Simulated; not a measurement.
# The (100) face of hcp Zr (12-atom slab): surface electronic structure, part 2 of 3

Wanted: the bands by layer, the work function or ionisation potential, and valence spectra of the (100) face of hcp Zr (12-atom slab).

DFT, PBEsol, plane-wave PAW, default files, scalar-relativistic.

So far, work function, upper face (eV): step 3 (relaxing the atoms) 3.91.

### 4. Bands by layer

The main run: bands along the zone's path, each state's share in the top and middle regions, the DOS and the planar potential.

input.yaml reads:

```yaml
crystal:
  lattice:
    - [3.232, 0.0, 0.0]
    - [0.0, 5.147, 0.0]
    - [0.0, 0.0, 27.9279685601]
  atoms:
    - { symbol: Zr, position: [1.0, 0.25, 0.7571473247] }
    - { symbol: Zr, position: [0.5, 0.75, 0.7275819179] }
    - { symbol: Zr, position: [0.5, 0.25, 0.664616295] }
    - { symbol: Zr, position: [1.0, 0.75, 0.6313818479] }
    - { symbol: Zr, position: [1.0, 0.25, 0.566814601] }
    - { symbol: Zr, position: [0.5, 0.75, 0.5334073] }
    - { symbol: Zr, position: [0.5, 0.25, 0.4665927] }
    - { symbol: Zr, position: [1.0, 0.75, 0.433185399] }
    - { symbol: Zr, position: [1.0, 0.25, 0.3686181521] }
    - { symbol: Zr, position: [0.5, 0.75, 0.335383705] }
    - { symbol: Zr, position: [0.5, 0.25, 0.2724180821] }
    - { symbol: Zr, position: [1.0, 0.75, 0.2428526753] }
kpoints:
  mp_grid: { grid: [12, 8, 1] }
scf:
  occupations: { method: fermi_dirac, width: 0.05 }
  n_extra_bands: 16
hamiltonian:
  xc: pbesol
  pseudopotentials: { kind: paw }
output:
  forces: true
  write_potential: true
  volumetric_format: []
  efg: { contact_densities: true }
  dos:
    projected: true
    de: 0.05
    e_range: [-30, 12]
    method: { smearing: { sigma: 0.15, scheme: gaussian } }
  eigenstates:
    kpoints:
      - [0.5, 0.0, 0.0]
      - [0.45833333, 0.0, 0.0]
      - [0.41666667, 0.0, 0.0]
      - [0.375, 0.0, 0.0]
      - [0.33333333, 0.0, 0.0]
      - [0.29166667, 0.0, 0.0]
      # [... 28 more points ...]
      - [0.5, 0.16666667, 0.0]
      - [0.5, 0.08333333, 0.0]
    e_range: [-8.0, 4.0]
    unfold:
      supercell_matrix: [[1, 0, 0], [0, 1, 0], [0, 0, 1]]
      layers:
        axis: 3
        edges: [0.099627, 0.303901, 0.438951, 0.561049, 0.696098, 0.900372]
```

Run with:

```
> dft run input.yaml --threads 4 --pin off --max-ram 12288MiB --backend cpu --events-out ev --progress --plain --runs-dir out
```

Numbers of over 12 decimals in the logs are rounded to 6 here.

The program printed:

```text
[...]
Zr: output.efg is read without spin–orbit coupling, which moves field gradients at and beside such atoms by some per cent and up to a factor of two; PAW files take it under magnetization.noncollinear and magnetization.spin_orbit
[...]
Crystal: 12 atoms, lattice volume = 464.585 Å³
Basis set: ecut = 420 eV, 9083 PW (Γ), exchange–correlation on 48×72×384 points (8 copies of the dense FFT grid, shifted against one another)
Bands: 88, of which v1, the nominal top of the filled ones, is band 72 counted from 1 (71 counted from 0)
Symmetry: 8 space group operations
[...]
k-points: 35 of 96
[...]
SCF iter   1: F=—  HF=-49539.844510 eV  |F-HF|=—  |Δ(HF+E_count)|=         —  Δρ=3.93e-3  dr2=1.02e0  ethr=1.77e-3  ⟨swp⟩=8.6  Hψ=13462  notcnv=0
[...]
SCF iter   8: F=-49539.845263 eV  HF=-49539.845263 eV  |F-HF|=2.18e-10  |Δ(HF+E_count)|=   5.35e-8  Δρ=2.87e-6  dr2=6.50e-8  ethr=6.94e-11  ⟨swp⟩=13.6  Hψ=24119  notcnv=0
SCF 1 converged in 8 iterations: F = -49539.845263 eV  dr2 = 6.50e-8
[...]
SCF converged after 8 iterations
Free energy (F): -49539.845263 eV
[...]
Internal energy: -49539.707734 eV  (E = F + TS)
E sigma→0 (E₀):  -49539.776498 eV
Entropy (-TS):   -0.137529 eV (-11.461 meV/atom)
Fermi energy:    6.840365 eV
[...]
--- Forces (eV/Å), atoms counted from 1 ---
  atom   1  Zr     0.00000000     0.00000000     0.01446630
  atom   2  Zr     0.00000000     0.00000000    -0.01547355
  atom   3  Zr     0.00000000     0.00000000     0.00651455
  atom   4  Zr     0.00000000     0.00000000    -0.00689216
  atom   5  Zr     0.00000000     0.00000000    -0.19285189
  atom   6  Zr     0.00000000     0.00000000    -0.05472831
  atom   7  Zr     0.00000000     0.00000000     0.05472831
  atom   8  Zr    -0.00000000     0.00000000     0.19285189
  atom   9  Zr     0.00000000     0.00000000     0.00689216
  atom  10  Zr     0.00000000     0.00000000    -0.00651455
  atom  11  Zr     0.00000000     0.00000000     0.01547355
  atom  12  Zr     0.00000000     0.00000000    -0.01446630
  max |Σ_I F_I| component: 1.73e-18 eV/Å
--- PAW observables at the nuclei: V_zz in 10²¹ V/m², potentials from the cell's mean, atoms counted from 1 ---
  atom   1  Zr V_zz =    -6.121233   η = 0.4920   by run symmetry: allowed
            electrostatic potential = -5920.071497 V   contact ρ = 489734.519692 e/Å³
  atom   2  Zr V_zz =    -1.526261   η = 0.4530   by run symmetry: allowed
            electrostatic potential = -5920.461976 V   contact ρ = 489731.803253 e/Å³
  atom   3  Zr V_zz =    +3.307976   η = 0.5183   by run symmetry: allowed
            electrostatic potential = -5920.745781 V   contact ρ = 489732.152532 e/Å³
  atom   4  Zr V_zz =    +4.138797   η = 0.2260   by run symmetry: allowed
            electrostatic potential = -5920.574718 V   contact ρ = 489731.854977 e/Å³
  atom   5  Zr V_zz =    +4.033477   η = 0.2577   by run symmetry: allowed
            electrostatic potential = -5920.567237 V   contact ρ = 489731.006121 e/Å³
  atom   6  Zr V_zz =    +4.177488   η = 0.0441   by run symmetry: allowed
            electrostatic potential = -5920.524904 V   contact ρ = 489730.876980 e/Å³
  atom   7  Zr V_zz =    +4.177488   η = 0.0441   by run symmetry: allowed
            electrostatic potential = -5920.524904 V   contact ρ = 489730.876980 e/Å³
  atom   8  Zr V_zz =    +4.033477   η = 0.2577   by run symmetry: allowed
            electrostatic potential = -5920.567237 V   contact ρ = 489731.006121 e/Å³
  atom   9  Zr V_zz =    +4.138797   η = 0.2260   by run symmetry: allowed
            electrostatic potential = -5920.574718 V   contact ρ = 489731.854977 e/Å³
  atom  10  Zr V_zz =    +3.307976   η = 0.5183   by run symmetry: allowed
            electrostatic potential = -5920.745781 V   contact ρ = 489732.152532 e/Å³
  atom  11  Zr V_zz =    -1.526261   η = 0.4530   by run symmetry: allowed
            electrostatic potential = -5920.461976 V   contact ρ = 489731.803253 e/Å³
  atom  12  Zr V_zz =    -6.121233   η = 0.4920   by run symmetry: allowed
            electrostatic potential = -5920.071497 V   contact ρ = 489734.519692 e/Å³
--- Band table (eV; the first three rows and the last of 35) ---
  k-point 0: bands = [... 68 lower, 6.8603, 6.9483, 7.3412, 7.3715, 7.4110, 7.4425, 7.6476, 7.6805, ... 12 higher]
  k-point 1: bands = [... 68 lower, 6.8652, 6.9830, 7.1545, 7.3648, 7.4498, 7.5397, 7.6090, 7.6146, ... 12 higher]
  k-point 2: bands = [... 68 lower, 6.7384, 6.9673, 7.0315, 7.2766, 7.3930, 7.5114, 7.5209, 7.5230, ... 12 higher]
  k-point 34: bands = [... 68 lower, 6.1263, 6.1263, 6.3486, 6.3486, 6.9075, 6.9075, 7.1939, 7.1939, ... 12 higher]
```

The job ended after 49 s (4 threads of Intel Xeon 6975P-C (Granite Rapids), shared host; peak memory 2.1 GiB).

Numbers from this step:

```
free energy                                    : -49539.8453 eV
energy at zero smearing                        : -49539.7765 eV
smearing term TS                               : 0.1375 eV
Fermi energy                                   : 6.840 eV
zero of energy                                 : Fermi level
share of occupied states in no projected shell : 0.0064 of the occupied states in the window
DOS at the Fermi level                         : 16.43 states/eV/cell
work function, upper face                      : 3.916 eV
work function, lower face                      : 3.916 eV
```

A(k,E), total over k along the path and E. Zero: Fermi level.

Values in eV⁻¹, 12 rows by 16 columns, each cell a mean:
```
13.3 12.2  9.3  9.8 10.6 11.5 12.6 11.8 11.1 10.0  7.7  8.2  6.9  6.7  8.2 11.9
 4.6  5.1  7.6  8.0  8.0  7.6  6.5  7.4  8.0  9.7 12.0  8.7  5.7  5.9  5.3  4.5
 7.7  8.5  8.2  6.8  4.1  3.1  5.0  7.6  9.2 10.8 11.4 11.9 12.2 10.6  9.0  8.3
 6.2  8.3  9.7  7.2  4.0  3.1  4.1  2.7  1.8  2.3  4.4  4.8  3.7  4.4  8.1  6.7
12.9  9.1  6.4  6.6  6.9  6.4  5.4  4.2  3.7  6.2  6.8  7.2  8.3  8.6  8.0 12.0
 2.3  3.2  2.1  2.1  3.4  4.3  4.7  6.8  7.7  6.2  5.4  5.0  5.3  5.2  4.4  2.6
 0.4  0.9  2.1  1.6  1.6  1.7  2.1  3.1  3.9  2.3  0.7  0.5  0.6  0.6  0.6  0.4
 0.2  0.2  0.9  1.9  1.6  1.5  1.8  1.5  0.5  0.3  0.2  0.2  0.2  0.2  0.2  0.2
 0.1  0.1  0.2  0.9  1.9  2.0  1.5  0.3  0.2  0.2  0.1  0.1  0.1  0.1  0.1  0.1
 0.1  0.1  0.1  0.2  0.4  0.6  0.2  0.1  0.1  0.1  0.1  0.1  0.1  0.1  0.1  0.1
 0.1  0.1  0.1  0.1  0.1  0.1  0.1  0.1  0.1  0.1  0.1  0.1  0.1  0.1  0.1  0.1
 0.0  0.0  0.1  0.1  0.1  0.1  0.1  0.1  0.1  0.1  0.0  0.0  0.0  0.0  0.0  0.0
```
Columns: k along the path (Å⁻¹) from 0 to 3.16 (not evenly spaced); rows upwards: E (eV) from -7.7 to 0.981.

A(k,E), top over k along the path and E. Zero: Fermi level.

Values in eV⁻¹, 12 rows by 16 columns, each cell a mean:
```
2.41 2.13 1.43 1.87 1.85 1.84 2.44 2.15 1.72 1.74 1.72 1.91 1.47 1.40 1.47 2.03
0.61 1.03 2.14 1.82 1.73 1.65 1.24 1.48 1.79 2.02 2.51 1.78 0.97 0.97 1.18 0.78
2.28 2.12 1.57 1.17 0.67 0.53 0.90 1.42 1.62 1.83 1.74 1.72 1.78 1.60 1.73 2.29
1.10 1.33 1.37 1.13 0.70 0.53 0.62 0.38 0.30 0.53 1.11 0.93 0.66 0.72 1.24 1.08
1.46 1.13 0.86 0.87 1.00 0.99 0.95 0.94 0.99 1.19 1.00 1.28 1.63 1.64 1.23 1.43
0.24 0.38 0.38 0.42 0.52 0.62 0.68 1.03 1.11 0.84 0.55 0.45 0.49 0.52 0.48 0.27
0.06 0.10 0.27 0.34 0.37 0.38 0.44 0.43 0.39 0.20 0.08 0.07 0.07 0.07 0.07 0.06
0.03 0.03 0.08 0.25 0.32 0.33 0.31 0.15 0.06 0.04 0.03 0.03 0.03 0.03 0.03 0.03
0.02 0.02 0.02 0.08 0.21 0.25 0.15 0.04 0.03 0.02 0.02 0.02 0.02 0.02 0.02 0.02
0.01 0.01 0.01 0.02 0.04 0.05 0.03 0.02 0.02 0.02 0.01 0.01 0.01 0.01 0.01 0.01
0.01 0.01 0.01 0.01 0.02 0.02 0.01 0.01 0.01 0.01 0.01 0.01 0.01 0.01 0.01 0.01
0.01 0.01 0.01 0.01 0.01 0.01 0.01 0.01 0.01 0.01 0.01 0.01 0.01 0.01 0.01 0.01
```
Columns: k along the path (Å⁻¹) from 0 to 3.16 (not evenly spaced); rows upwards: E (eV) from -7.7 to 0.981.

A(k,E), middle over k along the path and E. Zero: Fermi level.

Ten even steps from '_' (0.01 eV⁻¹) to '@' (3.64 eV⁻¹), each cell a mean:
```
####********++********%%@@%%%%##**##%%##**++::::..::--------==--====++**##
********++++========++++======++++++==++**####******++====--------++++++**
----::::::--------==--::::::------==--------++**##**++====--------::..::--
======--::::::==------------------======++****++==----------------::..--==
::::::--====++------::......::::--==++++**##%%@@@@@@%%%%######**++==++--::
::::::--==++====::::........::----------::::....::--====++++++++++##==::::
--====++++++**++==--........--::....____________..::::::........--==**==--
####********++++============--::..__________..::----::------------====####
%%##++==--::::::----------::::::--::......--++++----------======++++++++%%
::----::..........::----------::::==++++**++----==++**********==----==--::
____..::......______........::----------::::::--::............::::::..____
________..__....__________........::::::----::____________________________
__________..____....__________..__..::::..________________________________
____________..______..........____..______________________________________
______________....______________..________________________________________
__________________....______....__________________________________________
____________________........______________________________________________
__________________________________________________________________________
__________________________________________________________________________
__________________________________________________________________________
__________________________________________________________________________
__________________________________________________________________________
```
Columns: k along the path (Å⁻¹) from 0 to 3.16 (not evenly spaced); rows upwards: E (eV) from -7.7 to 0.981.

Peaks of A(k,E) at the labelled points: for each region the eleven nearest the zero at most, each over 6 % of that point's highest, and the highest may be left out; weight and spread sum the levels within three half widths or 0.3 eV, so near peaks share levels. Peaks of the spectral function, the first 40 of 88 rows:

| point | weight on | E (eV) | A (1/eV) | weight near the peak | rms spread of levels (eV) |
| --- | --- | --- | --- | --- | --- |
| X | total | -2.18 | 18.46 | 14 | 0.179 |
| X | total | -1.44 | 6.253 | 4 | 0.219 |
| X | total | -0.92 | 11.11 | 6 | 0.098 |
| X | total | -0.34 | 5.923 | 3 | 0.194 |
| X | total | 0.66 | 18.07 | 14 | 0.202 |
| X | top | -2.2 | 2.362 | 1.439 | 0.145 |
| X | top | -0.94 | 3.987 | 2.168 | 0.081 |
| X | top | 0.62 | 3.552 | 2.545 | 0.195 |
| X | top | 0.98 | 1.941 | 2.511 | 0.201 |
| X | middle | -2.44 | 3.459 | 2.204 | 0.146 |
| X | middle | -2.2 | 3.016 | 3.195 | 0.218 |
| X | middle | -2 | 3.176 | 2.569 | 0.197 |
| X | middle | -1.48 | 1.563 | 0.905 | 0.244 |
| X | middle | -0.76 | 0.888 | 0.701 | 0.255 |
| X | middle | -0.32 | 1.907 | 0.937 | 0.149 |
| X | middle | 0.3 | 2.196 | 1.504 | 0.164 |
| X | middle | 0.82 | 3.205 | 2.101 | 0.161 |
| Γ | total | -4.38 | 2.534 | 1 | 0 |
| Γ | total | -3.64 | 2.751 | 1 | 0 |
| Γ | total | -2.94 | 5.221 | 5 | 0.2 |
| Γ | total | -2.58 | 7.179 | 5 | 0.195 |
| Γ | total | -2.06 | 8.015 | 5 | 0.185 |
| Γ | total | -1.16 | 3.128 | 1 | 0 |
| Γ | total | -0.36 | 8.192 | 6 | 0.171 |
| Γ | total | -0.02 | 9.349 | 7 | 0.192 |
| Γ | total | 0.58 | 11.92 | 10 | 0.17 |
| Γ | total | 0.9 | 15.76 | 16 | 0.275 |
| Γ | top | -4.38 | 0.595 | 0.247 | 0 |
| Γ | top | -3.64 | 0.646 | 0.256 | 0 |
| Γ | top | -3 | 0.722 | 0.608 | 0.196 |
| Γ | top | -2.6 | 1.059 | 0.861 | 0.254 |
| Γ | top | -2.32 | 0.922 | 1.056 | 0.254 |
| Γ | top | -2.06 | 1.243 | 0.812 | 0.192 |
| Γ | top | -1.16 | 0.608 | 0.205 | 0 |
| Γ | top | -0.04 | 2.316 | 1.555 | 0.175 |
| Γ | top | 0.58 | 1.948 | 1.424 | 0.176 |
| Γ | top | 0.92 | 2.319 | 2.628 | 0.285 |
| Γ | middle | -5.5 | 0.767 | 0.385 | 0.138 |
| Γ | middle | -4.38 | 0.666 | 0.281 | 0 |
| Γ | middle | -3.64 | 0.447 | 0.146 | 0 |

The DOS has structure finer than the step of the table below, so its rows give means over 2 eV, whole bins alone (the curve runs from -29.2 to 0.775 eV). Peaks (eV: height): total -26.4: 90.0; Zr 4d -2.0: 14.1, -0.8: 18.3; Zr 5s -26.9: 0.709, -2.9: 4.15; Zr 5p* -0.6: 0.825; Zr 4p -26.4: 89.3.

* holds the states left over by the projection beside any projected weight of its own. Table of DOS by E, zero at the Fermi level; means over each step; values in states/eV/cell:

| E (eV) | total | Zr 4d | Zr 5s | Zr 5p* | Zr 4p |
| --- | --- | --- | --- | --- | --- |
| -28 | 7.20 | 0.0913 | 0.0705 | 0 | 7.04 |
| -26 | 28.8 | 0.238 | 0.147 | 0 | 28.4 |
| -24 | 0 | 0 | 0 | 0 | 0 |
| -22 | 0 | 0 | 0 | 0 | 0 |
| -20 | 0 | 0 | 0 | 0 | 0 |
| -18 | 0 | 0 | 0 | 0 | 0 |
| -16 | 0 | 0 | 0 | 0 | 0 |
| -14 | 0 | 0 | 0 | 0 | 0 |
| -12 | 0 | 0 | 0 | 0 | 0 |
| -10 | 0 | 0 | 0 | 0 | 0 |
| -8 | 0 | 0 | 0 | 0 | 0 |
| -6 | 0.142 | 7.0e-4 | 0.139 | 0.00184 | 0 |
| -4 | 2.46 | 0.551 | 1.84 | 0.0735 | 0 |
| -2 | 13.5 | 10.9 | 2.22 | 0.335 | 0 |

Sums over each group's atoms; a table of it gives point samples, which can step over narrow peaks. Table of DOS of the group by E, zero at the Fermi level; 7 of 15 lines; values in states/eV:

| E (eV) | other layers: Zr 4d | middle: Zr 4d | other layers: Zr 5s | layer 1: Zr 4d | layer 2: Zr 4d | layer 3: Zr 4d | middle: Zr 5s |
| --- | --- | --- | --- | --- | --- | --- | --- |
| -28 | 0 | 0 | 0 | 0 | 0 | 0 | 0 |
| -26 | 0.0157 | 0.00313 | 0.00495 | 0.00287 | 0.00181 | 0.00190 | 8.4e-4 |
| -24 | 0 | 0 | 0 | 0 | 0 | 0 | 0 |
| -22 | 0 | 0 | 0 | 0 | 0 | 0 | 0 |
| -20 | 0 | 0 | 0 | 0 | 0 | 0 | 0 |
| -18 | 0 | 0 | 0 | 0 | 0 | 0 | 0 |
| -16 | 0 | 0 | 0 | 0 | 0 | 0 | 0 |
| -14 | 0 | 0 | 0 | 0 | 0 | 0 | 0 |
| -12 | 0 | 0 | 0 | 0 | 0 | 0 | 0 |
| -10 | 0 | 0 | 0 | 0 | 0 | 0 | 0 |
| -8 | 0 | 0 | 0 | 0 | 0 | 0 | 0 |
| -6 | 0 | 0 | 1.6e-5 | 0 | 0 | 0 | 7.6e-6 |
| -4 | 0.0940 | 0.0337 | 1.05 | 0.0105 | 0.0119 | 0.0114 | 0.314 |
| -2 | 7.91 | 2.22 | 1.17 | 0.896 | 1.09 | 1.29 | 0.315 |
| 0 | 8.23 | 1.72 | 0.616 | 1.91 | 1.53 | 1.02 | 0.122 |

Simulated valence spectra by photon energy, shown to 13 eV, since a deeper line would dwarf them at some energies; the 100 % can be that line's tail at the edge; this run's widths, added to any smearing of the DOS itself: Gaussian 0.35 eV, Lorentzian 0.05 eV. Table of intensity by binding energy, zero at the Fermi level; values in % of the maximum within 13 eV:

| binding energy (eV) | 21.2 eV | 60 eV | 1486.7 eV | 5414.7 eV | 9251.7 eV |
| --- | --- | --- | --- | --- | --- |
| -1.0 | 0.471 | 0.487 | 0.503 | 0.585 | 0.437 |
| -0.5 | 1.27 | 1.32 | 1.30 | 1.39 | 0.996 |
| 0.0 | 35.0 | 37.5 | 34.8 | 35.1 | 24.3 |
| 0.5 | 81.2 | 80.9 | 81.4 | 78.1 | 51.4 |
| 1.0 | 93.4 | 93.0 | 93.7 | 90.6 | 60.2 |
| 1.5 | 64.4 | 61.3 | 66.7 | 70.4 | 51.0 |
| 2.0 | 73.8 | 72.1 | 78.1 | 92.3 | 73.5 |
| 2.5 | 55.5 | 55.6 | 63.9 | 99.8 | 93.5 |
| 3.0 | 27.0 | 29.3 | 37.3 | 85.0 | 91.5 |
| 3.5 | 4.71 | 8.47 | 12.0 | 48.7 | 58.9 |
| 4.0 | 1.47 | 4.38 | 6.70 | 33.5 | 41.5 |
| 4.5 | 0.612 | 2.65 | 4.34 | 23.5 | 29.4 |
| 5.0 | 0.286 | 1.60 | 2.82 | 15.9 | 20.0 |
| 5.5 | 0.147 | 0.542 | 0.996 | 5.33 | 6.63 |
| 6.0 | 0.0961 | 0.134 | 0.191 | 0.549 | 0.586 |
| 6.5 | 0.0754 | 0.0997 | 0.140 | 0.338 | 0.328 |
| 7.0 | 0.0612 | 0.0827 | 0.120 | 0.281 | 0.261 |
| 7.5 | 0.0508 | 0.0713 | 0.107 | 0.251 | 0.226 |
| 8.0 | 0.0429 | 0.0632 | 0.0990 | 0.235 | 0.207 |
| 8.5 | 0.0367 | 0.0574 | 0.0937 | 0.226 | 0.195 |
| 9.0 | 0.0318 | 0.0531 | 0.0903 | 0.222 | 0.189 |
| 9.5 | 0.0278 | 0.0499 | 0.0885 | 0.222 | 0.187 |
| 10.0 | 0.0246 | 0.0477 | 0.0879 | 0.224 | 0.188 |
| 10.5 | 0.0219 | 0.0461 | 0.0884 | 0.230 | 0.190 |
| 11.0 | 0.0196 | 0.0452 | 0.0897 | 0.237 | 0.195 |
| 11.5 | - | 0.0448 | 0.0919 | 0.246 | 0.202 |
| 12.0 | - | 0.0449 | 0.0949 | 0.258 | 0.211 |
| 12.5 | - | 0.0454 | 0.0987 | 0.271 | 0.221 |

Maxima picked by a test of local sharpness, so broad peaks and shoulders can be missing; peaks within 0.45 eV of a curve's cut are left out. Valence peaks, by row:

| photon energy (eV) | binding energy (eV) | height (% of the maximum within 13 eV) | main shell | its share (%) |
| --- | --- | --- | --- | --- |
| 21.2 | 2.05 | 74.69 | Zr 4d | 99.7 |
| 21.2 | 0.8 | 100 | Zr 4d | 99.74 |
| 60 | 26.5 | 706.7 | Zr 4p | 99.55 |
| 60 | 2.05 | 73.01 | Zr 4d | 93.73 |
| 60 | 0.85 | 100 | Zr 4d | 97.18 |
| 1487 | 26.45 | 2045 | Zr 4p | 99.83 |
| 1487 | 2.1 | 79.38 | Zr 4d | 90.74 |
| 1487 | 0.8 | 100 | Zr 4d | 95.45 |
| 5415 | 26.45 | 6121 | Zr 4p | 99.9 |
| 5415 | 2.45 | 100 | Zr 5s | 57.03 |
| 5415 | 0.85 | 95.52 | Zr 4d | 73.46 |
| 9252 | 26.45 | 4906 | Zr 4p | 99.88 |
| 9252 | 2.8 | 100 | Zr 5s | 86.41 |
| 9252 | 0.85 | 62.77 | Zr 4d | 50.66 |

The planar mean, electrostatic potential oscillates, so the rows of the table below give means over windows of 2.76 Å about each position, cut where the curve ends. Its maxima inside the range that stand out by 2 % of the span (Å: eV): 8.4: -3.29, 11.2: -2.92, 14.0: -2.42, 16.7: -2.92, 19.5: -3.29. Its minima: 7.1: -14.3, 9.9: -13.0, 12.5: -12.9, 15.4: -12.9, 18.0: -13.0, 20.8: -14.3.

From the Fermi level. Planar mean, electrostatic potential against z; means over each step:

| z (Å) | planar mean, electrostatic potential (eV) |
| --- | --- |
| 1.38 | 3.91 |
| 4.14 | 3.54 |
| 6.90 | -7.98 |
| 9.66 | -8.55 |
| 12.42 | -8.44 |
| 15.18 | -8.38 |
| 17.94 | -8.51 |
| 20.70 | -8.51 |
| 23.46 | 3.19 |
| 26.22 | 3.91 |

Shapes are the site's partial DOS without matrix elements, which overweights lines from ligand s bands. Intensity, Zr L-beta2 against emission energy less the core level's binding energy, zero at the Fermi level; read off at these points:

| emission energy less the core level's binding energy (eV) | intensity, Zr L-beta2 (% of the unpolarised maximum) |
| --- | --- |
| -29.0 | 0.519 |
| -28.0 | 1.21 |
| -27.0 | 2.56 |
| -26.0 | 1.84 |
| -25.0 | 0.767 |
| -24.0 | 0.454 |
| -23.0 | 0.362 |
| -22.0 | 0.336 |
| -21.0 | 0.336 |
| -20.0 | 0.352 |
| -19.0 | 0.379 |
| -18.0 | 0.415 |
| -17.0 | 0.463 |
| -16.0 | 0.523 |
| -15.0 | 0.599 |
| -14.0 | 0.695 |
| -13.0 | 0.818 |
| -12.0 | 0.980 |
| -11.0 | 1.20 |
| -10.0 | 1.50 |
| -9.0 | 1.93 |
| -8.0 | 2.60 |
| -7.0 | 3.69 |
| -6.0 | 5.69 |
| -5.0 | 10.1 |
| -4.0 | 22.1 |
| -3.0 | 53.8 |
| -2.0 | 89.8 |
| -1.2 | 99.9 |
| -1.0 | 98.8 |
| 0.0 | 62.5 |
| 1.0 | 23.7 |

(Part 2 of 3 ends here.)

[Logs are printed without paths, hosts, clocks, repeated set-up lines and the standing remarks that a program may print on its own settings, such as how far it seeks lower states.]

[Hosts, paths, dates, database ids (printed as entryN), source tags and the programs' standing remarks are cut or masked in the printed files.]

[Maps of the electrostatic potential energy from the program leave out the sawtooth potential of an applied field or a dipole correction, so their vacuum need not be flat; work functions include it.]
